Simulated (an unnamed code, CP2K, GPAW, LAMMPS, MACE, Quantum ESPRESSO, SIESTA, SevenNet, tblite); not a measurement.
## Glassy 83P2O5-8BaO-8K2O (mol %) (75 atoms) in CP2K

Wanted: CP2K inputs and outputs for glassy 83P2O5-8BaO-8K2O (mol %) (75 atoms), checked against a plane-wave reference.

Calculated with CP2K 2026.2; the method is named at each step.

## 1. Set-up

The cell holds 75 atoms: 20 P, 1 Ba, 2 K and 52 O. Its edges and angles: a = 10.140 Å, b = 10.140 Å, c = 10.140 Å, α = 90.0°, β = 90.0°, γ = 90.0°. 75 atoms (20 P, 1 Ba, 2 K, 52 O) placed at random at 2.53 g/cm³, melted at 4000 K for 10 ps at fixed volume with the Morse and Coulomb pair potential with partial charges (Pedone, Malavasi, Menziani, Cormack and Segre, J. Phys. Chem. B 110, 11780 (2006)). Quenched from 4000 K to 300 K at 20 K/ps and fixed volume, held 10 ps at zero pressure.

The yardstick, on the same geometry:

| Property | Result |
| --- | --- |
| method | Kohn-Sham DFT, PBE, PAW, plane waves (unnamed code); cutoff 420 eV, Γ point, fermi-dirac smearing of 0.05 eV; PAW set soft_2 |
| r.m.s. force component | 1.543 eV/Å |
| longest force | 8.113 eV/Å |
| pressure | 2.391 GPa |
| spacing of highest filled and lowest empty level | 0.2593 eV |
| SCF cycles | 13 |
| time | 9.6 s on 8 threads of Arm Neoverse V1, shared host |
| CPU time | 68 s |

## 2. PBE, DZVP-UZH, 600/50 Ry, diagonalisation

Method: Kohn-Sham DFT, PBE, GTH-PBE pseudopotentials, Gaussian and plane waves, DZVP-MOLOPT (UZH set), diagonalisation.

Input file input.inp:

```
&GLOBAL
  PROJECT cell
  RUN_TYPE ENERGY_FORCE
  PRINT_LEVEL LOW
&END GLOBAL
&FORCE_EVAL
  METHOD QS
  STRESS_TENSOR ANALYTICAL
  &DFT
    BASIS_SET_FILE_NAME BASIS_MOLOPT_UZH
    POTENTIAL_FILE_NAME POTENTIAL_UZH
    &MGRID
      CUTOFF 600
      REL_CUTOFF 50
      NGRIDS 5
    &END MGRID
    &QS
      EPS_DEFAULT 1.0E-12
    &END QS
    &SCF
      SCF_GUESS ATOMIC
      EPS_SCF 1.0E-06
      MAX_SCF 200
      ADDED_MOS 14
      &DIAGONALIZATION
        ALGORITHM STANDARD
      &END DIAGONALIZATION
      &SMEAR ON
        METHOD FERMI_DIRAC
        ELECTRONIC_TEMPERATURE [K] 580
      &END SMEAR
      &MIXING
        METHOD BROYDEN_MIXING
        ALPHA 0.3
        NBROYDEN 8
      &END MIXING
      &PRINT
        &RESTART OFF
        &END RESTART
      &END PRINT
    &END SCF
    &XC
      &XC_FUNCTIONAL PBE
      &END XC_FUNCTIONAL
    &END XC
    &PRINT
      &MULLIKEN ON
      &END MULLIKEN
      &HIRSHFELD ON
        SHAPE_FUNCTION DENSITY
      &END HIRSHFELD
      &MO ON
        EIGENVALUES T
        OCCUPATION_NUMBERS T
        MO_INDEX_RANGE 209 232
        &EACH
          QS_SCF 0
        &END EACH
        ADD_LAST NUMERIC
      &END MO
    &END PRINT
  &END DFT
  &SUBSYS
    &CELL
      A 10.13964 0.00000 0.00000
      B 0.00000 10.13964 0.00000
      C 0.00000 0.00000 10.13964
    &END CELL
    &TOPOLOGY
      COORD_FILE_NAME structure.xyz
      COORD_FILE_FORMAT XYZ
    &END TOPOLOGY
    &KIND P
      BASIS_SET DZVP-MOLOPT-PBE-GTH-q5
      POTENTIAL GTH-PBE-q5
    &END KIND
    &KIND Ba
      BASIS_SET DZVP-MOLOPT-PBE-GTH-q10
      POTENTIAL GTH-PBE-q10
    &END KIND
    &KIND K
      BASIS_SET DZVP-MOLOPT-PBE-GTH-q9
      POTENTIAL GTH-PBE-q9
    &END KIND
    &KIND O
      BASIS_SET DZVP-MOLOPT-PBE-GTH-q6
      POTENTIAL GTH-PBE-q6
    &END KIND
  &END SUBSYS
  &PRINT
    &FORCES ON
    &END FORCES
    &STRESS_TENSOR ON
    &END STRESS_TENSOR
  &END PRINT
&END FORCE_EVAL
```

Input file structure.xyz:

```xyz
75

P 0.89918 6.23263 6.16064
P 6.53530 1.09944 8.88496
P 2.82105 1.21706 0.84909
P 8.22365 5.99395 4.93456
P 4.69161 5.37888 2.58145
P 3.06937 4.16638 0.18738
P 5.03433 7.84646 8.14081
P 4.74637 4.81734 7.75155
P 10.05528 7.93143 8.52561
P 6.65992 8.43456 5.57335
P 6.77369 3.46157 4.00719
P 7.64407 1.23268 6.06442
P 7.57269 4.81156 9.07173
P 2.49952 9.66946 8.43152
P 8.50584 8.79644 2.07193
P 9.45603 3.80328 2.18509
P 0.35996 6.49150 1.04824
P 9.15964 1.24870 0.40123
P 5.25193 1.09011 2.76832
P 5.79349 7.71738 0.94623
Ba 2.85573 8.43547 3.59592
K 2.08187 2.37308 4.96254
K 0.76311 2.75778 7.52594
O 8.37149 6.12505 3.46613
O 9.56807 7.71079 1.59588
O 6.20820 4.74697 8.29473
O 3.85357 4.49511 9.04821
O 3.99877 4.56740 1.44003
O 7.14743 4.53161 0.32954
O 5.84064 8.25417 6.91797
O 0.21080 7.00244 9.74632
O 7.78440 1.29260 9.81324
O 7.91886 6.27684 8.88892
O 1.62954 7.30389 5.43099
O 6.98530 1.43892 7.43590
O 0.23838 1.14132 9.71276
O 4.24212 1.30477 1.60815
O 5.69290 2.45024 3.34344
O 5.50978 2.12273 9.30890
O 4.47483 0.38419 3.88206
O 5.72880 8.06284 4.50271
O 7.17126 9.90856 5.70527
O 1.75183 4.92584 0.07939
O 9.29643 2.53552 1.24363
O 3.65199 8.60470 8.16089
O 2.69319 2.67950 0.39169
O 4.68979 8.70762 1.35253
O 5.51424 7.49684 9.60437
O 4.58281 6.40115 7.65401
O 1.20814 8.83974 8.59395
O 0.22257 6.99737 7.34201
O 5.97620 9.82693 8.85687
O 8.99062 10.09432 1.26340
O 9.10235 1.31562 6.16500
O 1.82169 0.81198 1.85616
O 5.35606 6.50651 1.77099
[... 15 atom lines left out ...]
O 8.49073 8.90331 3.52018
O 0.48001 3.68201 3.13538
O 1.65438 6.85916 1.68460
O 6.52608 0.46815 2.27108
```

Run with:

```sh
> OMP_NUM_THREADS=1 mpirun -np 4 cp2k.psmp -i input.inp > output.txt
```

Numbers of over 12 decimals in the logs are rounded to 6 here.

Log:

```text
CP2K| version string:                                       CP2K version 2026.2
 CP2K| Input file name                                                 input.inp
 GLOBAL| Basis set file name                                    BASIS_MOLOPT_UZH
 GLOBAL| Potential file name                                       POTENTIAL_UZH
 GLOBAL| Run type                                                   ENERGY_FORCE
 GLOBAL| Total number of message passing processes                             4
 GLOBAL| Number of threads for this process                                    1
 TOTAL NUMBERS AND MAXIMUM NUMBERS
  Total number of            - Atomic kinds:                                   4
                             - Atoms:                                         75
                             - Shell sets:                                    75
                             - Shells:                                       378
                             - Primitive Cartesian functions:                358
                             - Cartesian basis functions:                   1053
                             - Spherical basis functions:                    978
  Maximum angular momentum of- Orbital basis functions:                        2
                             - Local part of the GTH pseudopotential:          2
                             - Non-local part of the GTH pseudopotential:      3
 SCF PARAMETERS         Density guess:                                    ATOMIC
                        max_scf:                                             200
                        eps_scf:                                        1.00E-06
                        added MOs                                        14    0
                        Mixing method:                            BROYDEN_MIXING
                                                charge density mixing in g-space
                        Smear method:                                FERMI_DIRAC
                        Electronic temperature [K]:                        580.0
                        Electronic temperature [a.u.]:                  1.84E-03
                        Accuracy threshold:                             1.00E-10
 Extrapolation method: initial_guess
 Number of electrons:                                                        440
 Number of occupied orbitals:                                                220
 Number of molecular orbitals:                                               234
 Number of orbital functions:                                                978
 Number of independent orbital functions:                                    978
 SCF WAVEFUNCTION OPTIMIZATION
  Step     Update method      Convergence         Total energy    Change
     1 NoMix/Diag. 0.30E+00     1.31391778     -1054.8358878552 -1.05E+03
     2 Broy./Diag. 0.30E+00     0.28201103      -980.1685882632  7.47E+01
     3 Broy./Diag. 0.30E+00     0.18846370     -1037.0878848743 -5.69E+01
     4 Broy./Diag. 0.30E+00     0.84133154     -1050.2758340175 -1.32E+01
[...]
20 Broy./Diag. 0.30E+00     0.00000313     -1048.4729244618  2.55E-05
    21 Broy./Diag. 0.30E+00     0.00000090     -1048.4729128233  1.16E-05
  *** SCF run converged in    21 steps ***
  Electronic density on regular grids:       -440.0000000000        0.0000000000
  Core density on regular grids:              439.9999999997       -0.0000000003
  Total charge density on r-space grids:       -0.0000000002
  Total charge density g-space grids:          -0.0000000002
  Overlap energy of the core charge distribution:               4.93519e-06
  Self energy of the core charge distribution:              -2661.096557
  Core Hamiltonian energy:                                    742.000380
  Hartree energy:                                            1104.233306
  Exchange-correlation energy:                               -233.607319
  Electronic entropic energy:                                  -0.002729
  Fermi energy:                                                 0.163139
  Total energy:                                             -1048.472913
  Total energy (extrapolated to T->0):                      -1048.471548
 MO| EIGENVALUES AND OCCUPATION NUMBERS
 MO|
 MO|  Index      Eigenvalue [a.u.]        Eigenvalue [eV]             Occupation
 MO|    209               0.071655               1.949826               2.000000
 MO|    210               0.074947               2.039420               2.000000
 MO|    211               0.080548               2.191833               2.000000
[...]
MO|    231               0.280022               7.619780               0.000000
 MO|    232               0.285236               7.761656               0.000000
 MO| Sum:                                                             440.000000
 MO| E(Fermi):            0.163139 a.u.          4.439225 eV
 !-----------------------------------------------------------------------------!
                     Mulliken Population Analysis
 #  Atom  Element  Kind  Atomic population                           Net charge
       1     P        1          3.866995                              1.133005
       2     P        1          3.917088                              1.082912
       3     P        1          3.900796                              1.099204
[...]
74     O        4          6.581485                             -0.581485
      75     O        4          6.629605                             -0.629605
 # Total charge                            440.000000                 -0.000000
 !-----------------------------------------------------------------------------!
 !-----------------------------------------------------------------------------!
                           Hirshfeld Charges
  #Atom  Element  Kind  Ref Charge     Population                    Net charge
      1       P      1       5.000          4.494                         0.506
      2       P      1       5.000          4.536                         0.464
      3       P      1       5.000          4.420                         0.580
[...]
74       O      4       6.000          6.318                        -0.318
     75       O      4       6.000          6.370                        -0.370
  Total Charge                                                           -0.000
 !-----------------------------------------------------------------------------!
 ENERGY| Total FORCE_EVAL ( QS ) energy [hartree]          -1048.472920
 FORCES| Atomic forces [hartree/bohr]
 FORCES|   Atom     x               y               z               |f|
 FORCES|      1  2.87130614E-02 -1.10141776E-02  1.01306286E-03   3.07697628E-02
 FORCES|      2 -1.07018541E-01  5.47274055E-03  4.62747679E-02   1.16723062E-01
 FORCES|      3  2.63685277E-02 -2.97904067E-02  8.94163225E-02   9.78674936E-02
[...]
FORCES|     74 -2.92690508E-03 -1.11099688E-02  2.37075194E-03   1.17310973E-02
 FORCES|     75 -1.41833629E-02  1.45485754E-02  1.25213853E-03   2.03567355E-02
 FORCES| Sum    -1.33443036E-03 -5.22452498E-03 -7.37977830E-04
 FORCES| Total atomic force                                       5.44251568E-03
 STRESS| Analytical stress tensor [bar]
 STRESS|                        x                   y                   z
 STRESS|      x        9.26261755948E+03  -9.67338570497E+03  -7.55263083453E+03
 STRESS|      y       -9.67338570497E+03   2.93281153788E+04   1.89867237209E+03
 STRESS|      z       -7.55263083453E+03   1.89867237209E+03   6.72956119441E+04
 STRESS| 1/3 Trace                                             3.52954482941E+04
```

Banners, paths, timers and routine set-up lines are dropped from the logs unmarked, and long logs keep their key lines alone; longer cuts are marked.

Against the reference:

```
r.m.s. force component                  : 1.59 eV/Å
r.m.s. difference of force components   : 102.7 meV/Å
longest difference of force vectors     : 372.3 meV/Å
force difference over r.m.s. force      : 6.653 %
slope of forces against the reference's : 1.029
correlation of force components         : 0.9983
pressure                                : 3.53 GPa
pressure difference                     : 1.138 GPa
```

Length of the force difference by element (eV/Å):

| element | atoms | mean | most |
| --- | --- | --- | --- |
| Ba | 1 | 0.21 | 0.21 |
| K | 2 | 0.061 | 0.062 |
| O | 52 | 0.14 | 0.30 |
| P | 20 | 0.22 | 0.37 |

The surroundings of P20, which bears the longest force, nearest first, numbered as they follow in the input and with coordinates relative to it.

| atom | x | y | z | distance (Å) | bonds | Hirshfeld charge (e) | Fx | Fy | Fz (eV/Å) |
| --- | --- | --- | --- | --- | --- | --- | --- | --- | --- |
| P20 | 0.00 | 0.00 | 0.00 | 0.00 | 4 | 0.59 | -3.18 | 6.53 | 4.14 |
| O48 | -0.28 | -0.22 | -1.48 | 1.52 | 2 | -0.13 | 0.51 | -1.78 | -3.34 |
| O56 | -0.44 | -1.21 | 0.82 | 1.53 | 2 | -0.13 | 1.63 | -1.63 | -0.31 |
| O47 | -1.10 | 0.99 | 0.41 | 1.54 | 2 | -0.35 | 1.35 | -1.05 | -0.64 |
| O68 | 1.43 | 0.46 | 0.44 | 1.56 | 2 | -0.13 | -1.16 | -1.11 | -1.60 |
| P7 | -0.76 | 0.13 | -2.95 | 3.04 | 4 | 0.66 | 0.51 | 0.36 | 1.21 |
| P5 | -1.10 | -2.34 | 1.64 | 3.06 | 4 | 0.56 | 0.42 | -0.99 | 1.02 |
| O52 | 0.18 | 2.11 | -2.23 | 3.07 | 1 | -0.35 | 0.62 | -0.41 | 0.17 |
| P15 | 2.71 | 1.08 | 1.13 | 3.13 | 4 | 0.56 | 1.07 | -0.96 | -0.04 |

Forces lie 6.7 % from the reference's.

## 3. PBE, SZV-MOLOPT-SR, 600/50 Ry, diagonalisation

Method: Kohn-Sham DFT, PBE, GTH-PBE pseudopotentials, Gaussian and plane waves, SZV-MOLOPT-SR-GTH, diagonalisation.

Edit input.inp of step 2 so:

```diff
@@ -9,4 +9,4 @@
   &DFT
-    BASIS_SET_FILE_NAME BASIS_MOLOPT_UZH
-    POTENTIAL_FILE_NAME POTENTIAL_UZH
+    BASIS_SET_FILE_NAME BASIS_MOLOPT
+    POTENTIAL_FILE_NAME GTH_POTENTIALS
     &MGRID
@@ -73,3 +73,3 @@
     &KIND P
-      BASIS_SET DZVP-MOLOPT-PBE-GTH-q5
+      BASIS_SET SZV-MOLOPT-SR-GTH-q5
       POTENTIAL GTH-PBE-q5
@@ -77,3 +77,3 @@
     &KIND Ba
-      BASIS_SET DZVP-MOLOPT-PBE-GTH-q10
+      BASIS_SET SZV-MOLOPT-SR-GTH-q10
       POTENTIAL GTH-PBE-q10
@@ -81,3 +81,3 @@
     &KIND K
-      BASIS_SET DZVP-MOLOPT-PBE-GTH-q9
+      BASIS_SET SZV-MOLOPT-SR-GTH-q9
       POTENTIAL GTH-PBE-q9
@@ -85,3 +85,3 @@
     &KIND O
-      BASIS_SET DZVP-MOLOPT-PBE-GTH-q6
+      BASIS_SET SZV-MOLOPT-SR-GTH-q6
       POTENTIAL GTH-PBE-q6
```

structure.xyz is that of step 2.

Run with:

```sh
> OMP_NUM_THREADS=1 cp2k.psmp -i input.inp > output.txt
```

Log:

```text
CP2K| version string:                                       CP2K version 2026.2
 CP2K| Input file name                                                 input.inp
 GLOBAL| Basis set file name                                        BASIS_MOLOPT
 GLOBAL| Potential file name                                      GTH_POTENTIALS
 GLOBAL| Run type                                                   ENERGY_FORCE
 GLOBAL| Total number of message passing processes                             1
 GLOBAL| Number of threads for this process                                    1
 TOTAL NUMBERS AND MAXIMUM NUMBERS
  Total number of            - Atomic kinds:                                   4
                             - Atoms:                                         75
[... lines left out ...]
                        Smear method:                                FERMI_DIRAC
[... lines left out ...]
 Number of electrons:                                                        440
[... lines left out ...]
  Step     Update method    Convergence         Total energy    Change
[... lines left out ...]
  *** SCF run converged in    29 steps ***
[... lines left out ...]
  Fermi energy:                                                 0.209064
  Total energy:                                             -1039.454819
  Total energy (extrapolated to T->0):                      -1039.452455
[... lines left out ...]
 MO| E(Fermi):            0.209064 a.u.          5.688913 eV
[... lines left out ...]
 !-----------------------------------------------------------------------------!
 !-----------------------------------------------------------------------------!
                           Hirshfeld Charges
  #Atom  Element  Kind  Ref Charge     Population                    Net charge
      1       P      1       5.000          4.257                         0.743
      2       P      1       5.000          4.286                         0.714
      3       P      1       5.000          4.184                         0.816
[...]
74       O      4       6.000          6.391                        -0.391
     75       O      4       6.000          6.455                        -0.455
  Total Charge                                                           -0.000
 !-----------------------------------------------------------------------------!
 ENERGY| Total FORCE_EVAL ( QS ) energy [hartree]          -1039.454815
 FORCES| Atomic forces [hartree/bohr]
 FORCES|   Atom     x               y               z               |f|
 FORCES|      1  1.74082710E-02 -1.77373947E-02 -2.47093690E-02   3.50459126E-02
 FORCES|      2 -7.04020770E-02 -5.94659291E-03  4.74250369E-02   8.50937632E-02
 FORCES|      3  6.99351947E-02 -2.42562757E-02  4.23846674E-02   8.52980563E-02
[...]
FORCES|     74  1.49467032E-01  3.77440352E-02  7.88470723E-02   1.73152726E-01
 FORCES|     75  1.36642675E-01 -5.72506882E-02 -5.66396481E-02   1.58609305E-01
 FORCES| Sum    -1.79273546E-03 -6.20464735E-03 -3.14393941E-03
 FORCES| Total atomic force                                       7.18302890E-03
 STRESS| Analytical stress tensor [bar]
 STRESS|                        x                   y                   z
 STRESS|      x        4.67548817878E+05  -5.35593589271E+03  -1.56148466199E+04
 STRESS|      y       -5.35593589271E+03   4.73637050318E+05  -6.11599231513E+03
 STRESS|      z       -1.56148466199E+04  -6.11599231513E+03   5.24803525188E+05
 STRESS| 1/3 Trace                                             4.88663131128E+05
```

Compared with the plane-wave run:

```
r.m.s. force component                  : 3.446 eV/Å
r.m.s. difference of force components   : 3183 meV/Å
longest difference of force vectors     : 10880 meV/Å
force difference over r.m.s. force      : 206.2 %
slope of forces against the reference's : 0.8658
correlation of force components         : 0.3878
pressure                                : 48.87 GPa
pressure difference                     : 46.47 GPa
```

This is a coarse setting, run to see what it loses.

Against the first run (6.7 %), the force difference from the reference is 206 %, with 303 basis functions against 978; this set comes with other potentials too, so the change isn't the basis's alone.

(Continued in part 2 of 2.)

[Also dropped from logs without a mark: logging warnings of Python, and SIESTA's first energy breakdown and zero terms.]

[Logs are printed without paths, hosts, clocks, repeated set-up lines and the standing remarks that a program may print on its own settings, such as how far it seeks lower states.]

[Hosts, paths, dates, database ids (printed as entryN), source tags and the programs' standing remarks are cut or masked in the printed files.]

[This study's Quantum ESPRESSO runs used version 7.5.]
